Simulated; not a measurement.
# Magnetic state of TlNiF3 from several starts, part 2 of 2

Aim: find out whether TlNiF3 carries moments, and which collinear order costs least.

Plane-wave spin-polarised DFT; first run at PBE with U = 6 eV on Ni d; each input names its own settings.

So far, largest site moment (μB): step 2 (order 1, typed as ferro +) 1.78; step 3 (start 2: antiferro q=(1/2,1/2,1/2) +−) 1.75; step 4 (order 3, typed as antiferro q=(0,0,1/2) +−) 1.77.

### 5. Start 4: antiferro q=(0,1/2,1/2) +−

Level of this step: PBE with U = 6 eV on Ni d; plane-wave spin-polarised DFT, collinear, default PAW files, self-consistent single point.

A self-consistent run from these starting moments shows which magnetic state they lead to.

The shells start from the occupation matrices of the lowest run so far, in the hope that the orders share one orbital state.

The cell is doubled to 10 atoms to hold this order.

This run holds the same structure in another cell (b 4.087 → 8.175 Å, c 8.175 → 5.780 Å, α 90.0 → 45.0°).

input.yaml reads:

```yaml
crystal:
  lattice:
    - [4.0873575233, 0.0, 0.0]
    - [0.0, 8.1747150466, 0.0]
    - [0.0, 4.0873575233, 4.0873575233]
  atoms:
    - { symbol: Tl, position: [0.5, 0.0, 0.5] }
    - { symbol: Tl, position: [0.5, 0.5, 0.5] }
    - { symbol: Ni, position: [0.0, 0.0, 0.0], spin: 2.0 }
    - { symbol: Ni, position: [0.0, 0.5, 0.0], spin: -2.0 }
    - { symbol: F, position: [0.5, 0.0, 0.0] }
    - { symbol: F, position: [0.5, 0.5, 0.0] }
    - { symbol: F, position: [0.0, 0.25, 0.0] }
    - { symbol: F, position: [0.0, 0.75, 0.0] }
    - { symbol: F, position: [0.0, 0.75, 0.5] }
    - { symbol: F, position: [0.0, 0.25, 0.5] }
magnetization:
  spin_polarized: true
kpoints:
  mp_grid: { grid: [8, 4, 8] }
hamiltonian:
  xc: pbe
  hubbard:
    occupation_matrices:
      a1_more:
        matrix:
          - [0.9964, 0.0, 0.0, 0.0, 0.0]
          - [0.0, 0.998, 0.0, 0.0, 0.0]
          - [0.0, 0.0, 0.998, 0.0, 0.0]
          - [0.0, 0.0, 0.0, 0.9964, 0.0]
          - [0.0, 0.0, 0.0, 0.0, 0.998]
      a1_less:
        matrix:
          - [0.1043, 0.0, 0.0, 0.0, 0.0]
          - [0.0, 0.998, 0.0, 0.0, 0.0]
          - [0.0, 0.0, 0.998, 0.0, 0.0]
          - [0.0, 0.0, 0.0, 0.1043, 0.0]
          - [0.0, 0.0, 0.0, 0.0, 0.998]
    sites:
      - { site: 2, l: d, u_eff: 6.0, starting_ns: [{ spin: up, occupation_matrix: a1_more }, { spin: down, occupation_matrix: a1_less }] }
      - { site: 3, l: d, u_eff: 6.0, starting_ns: [{ spin: up, occupation_matrix: a1_less }, { spin: down, occupation_matrix: a1_more }] }
    projectors: ortho-atomic
scf:
  occupations: { method: fermi_dirac, width: 0.1 }
  lower_state_search: "off"
checkpoint:
  write: ground.run
  compress: false
  write_wavefunctions: false
  write_every: 100000
```

Launch:

```sh
> dft run input.yaml --threads 4 --pin off --max-ram 8192MiB --backend cpu --events-out ev --progress --plain --runs-dir out
```

Numbers of over 12 decimals in the logs are rounded to 6 here.

What it wrote:

```text
[...]
Crystal: 10 atoms, lattice volume = 136.571 Å³
Basis set: ecut = 420 eV, 2713 PW (Γ)
Bands: 65, of which v1, the nominal top of the filled ones, is band 52 counted from 1 (51 counted from 0)
Symmetry: 16 space group operations
[...]
k-points: 45 of 256
[...]
Starting moments: Σ|m| = 4 μB on 2 of 10 sites
[...]
Free energy (F): -39416.940400 eV
[...]
Internal energy: -39416.940400 eV  (E = F + TS)
E sigma→0 (E₀):  -39416.940400 eV
Entropy (-TS):   -0.000000 eV (-0.000 meV/atom)
Fermi energy:    8.623724 eV
[...]
--- Specified on-site occupations, and those of the state reported ---
  electrons in the specified blocks: 16.3788 specified, 16.3789 found
[...]
Occupation matrices written to <dir>
[key lines of the parts left out:]
SCF converged after 13 iterations
Magnetization: 0.0000 μB (52.0000 up, 52.0000 down)
```

Run time: 9.4 s. Hardware: 4 threads of Arm Neoverse V1, shared host; peak memory 0.95 GiB.

The run ends antiferromagnetic, with moments up to 1.76 μB, 7.19 meV an atom below the first run in free energy.

### 6. Run 5 (ferro +)

An open shell under U can end in several orbital states, so this order is run again from the occupation matrices of the lowest run so far.

input.yaml reads:

```yaml
crystal:
  lattice:
    - [4.0873575233, 0.0, 0.0]
    - [0.0, 4.0873575233, 0.0]
    - [0.0, 0.0, 4.0873575233]
  atoms:
    - { symbol: Tl, position: [0.5, 0.5, 0.5] }
    - { symbol: Ni, position: [0.0, 0.0, 0.0], spin: 2.0 }
    - { symbol: F, position: [0.5, 0.0, 0.0] }
    - { symbol: F, position: [0.0, 0.5, 0.0] }
    - { symbol: F, position: [0.0, 0.0, 0.5] }
magnetization:
  spin_polarized: true
kpoints:
  mp_grid: { grid: [8, 8, 8] }
hamiltonian:
  xc: pbe
  hubbard:
    occupation_matrices:
      a1_more:
        matrix:
          - [0.9964, 0.0, 0.0, 0.0, 0.0]
          - [0.0, 0.998, 0.0, 0.0, 0.0]
          - [0.0, 0.0, 0.998, 0.0, 0.0]
          - [0.0, 0.0, 0.0, 0.9964, 0.0]
          - [0.0, 0.0, 0.0, 0.0, 0.998]
      a1_less:
        matrix:
          - [0.1043, 0.0, 0.0, 0.0, 0.0]
          - [0.0, 0.998, 0.0, 0.0, 0.0]
          - [0.0, 0.0, 0.998, 0.0, 0.0]
          - [0.0, 0.0, 0.0, 0.1043, 0.0]
          - [0.0, 0.0, 0.0, 0.0, 0.998]
    sites:
      - { site: 1, l: d, u_eff: 6.0, starting_ns: [{ spin: up, occupation_matrix: a1_more }, { spin: down, occupation_matrix: a1_less }] }
    projectors: ortho-atomic
scf:
  occupations: { method: fermi_dirac, width: 0.1 }
  lower_state_search: "off"
checkpoint:
  write: ground.run
  compress: false
  write_wavefunctions: false
  write_every: 100000
```

What it wrote:

```text
[...]
Crystal: 5 atoms, lattice volume = 68.285 Å³
Basis set: ecut = 420 eV, 1357 PW (Γ)
Bands: 33, of which v1, the nominal top of the filled ones, is band 26 counted from 1 (25 counted from 0)
Symmetry: 48 space group operations
[...]
k-points: 35 of 512
[...]
Starting moments: Σ|m| = 2 μB on 1 of 5 sites
[...]
Free energy (F): -19708.434235 eV
[...]
Internal energy: -19708.434235 eV  (E = F + TS)
E sigma→0 (E₀):  -19708.434235 eV
Entropy (-TS):   -0.000000 eV (-0.000 meV/atom)
Fermi energy:    8.582186 eV
[...]
--- Specified on-site occupations, and those of the state reported ---
  electrons in the specified blocks: 8.1894 specified, 8.1768 found
[...]
Occupation matrices written to <dir>
[key lines of the parts left out:]
SCF converged after 12 iterations
Magnetization: 2.0000 μB (27.0000 up, 25.0000 down)
```

It took 3.7 s on 4 threads; peak memory 0.46 GiB; 13 s of CPU time.

The run ends ferromagnetic, with moments up to 1.78 μB.

It ends on the same state as the earlier run of this order.

### 7. The states side by side

Lowest of the starts tried; no proof of the ground state. Ranking, by row:

```
                 typed order        final state  order kept  energy over the lowest (meV an atom)  energy (meV a magnetic atom)  largest moment (μB)  net moment (μB a cell)  atoms
antiferro q=(1/2,1/2,1/2) +-  antiferromagnetic         yes                                     0                             0                1.751                       0     10
  antiferro q=(0,1/2,1/2) +-  antiferromagnetic         yes                                 3.184                         15.92                 1.76                       0     10
    antiferro q=(0,0,1/2) +-  antiferromagnetic         yes                                  6.66                          33.3                 1.77                       0     10
                     ferro +      ferromagnetic         yes                                 10.38                         51.89                 1.78                       2      5
```

### 8. Check by the couplings

Couplings from a run on the lowest state (constrained moments), the nearest shells, then any above a tenth of the largest J:

```
 pair  distance (Å)  mean J (meV)  range within the shell (meV)
Ni–Ni          4.09         -4.22                             0
Ni–Ni          5.78       -0.0738                             0
Ni–Ni          7.08      -0.00238                             0
Ni–Ni          8.17        0.0324                             0
Ni–Ni          9.14        4.9e-4                             0
```

With E = −Σ J e·e over ordered pairs, summed pair by pair out to 10.01 Å, the orders cost (meV a magnetic atom):

```
                 typed order  self-consistent  from the couplings
antiferro q=(1/2,1/2,1/2) +-              0.0                 0.0
  antiferro q=(0,1/2,1/2) +-             15.9                15.7
    antiferro q=(0,0,1/2) +-             33.3                32.6
                     ferro +             51.9                50.7
```

### 9. Outcome

```json
{"lowest state found": "antiferromagnetic (typed antiferro q=(1/2,1/2,1/2) +−)", "largest site moment in that state": "1.75 μB", "net moment a cell in that state": "0 μB", "next state": "antiferromagnetic, 15.9 meV a magnetic atom higher"}
```

Of the runs that finished, the antiferromagnetic state from the start «antiferro q=(1/2,1/2,1/2) +−» lies lowest, with moments up to 1.75 μB, 16 meV a magnetic atom below the next, another antiferromagnetic state. The moments on Ni change by no more than 2 % between the orders, so they keep their size. The couplings rank the orders as the self-consistent runs do; the largest miss is 1.21 meV, on an order at 51.9 meV.

**Limits.** Only 4 distinct end states were reached, which is no proof of the ground state: further patterns and wavevectors are not in the ranking. The cell is a computed entry of a database, at its computed volume; whether it is the phase that this substance takes at low temperature was not checked, so the results belong to this structure alone. The program's own search for lower states was off in the run that this rests on.

[Logs and program files are shortened in this print: banners, set-up blocks, solver, clock and traceback lines can be left out without a mark of their own.]

[Logs are printed without paths, hosts, clocks, repeated set-up lines and the standing remarks that a program may print on its own settings, such as how far it seeks lower states.]

[Hosts, paths, dates, database ids (printed as entryN), source tags and the programs' standing remarks are cut or masked in the printed files.]

[Where a cell is said to come from a database of computed structures, the database is the Materials Project.]
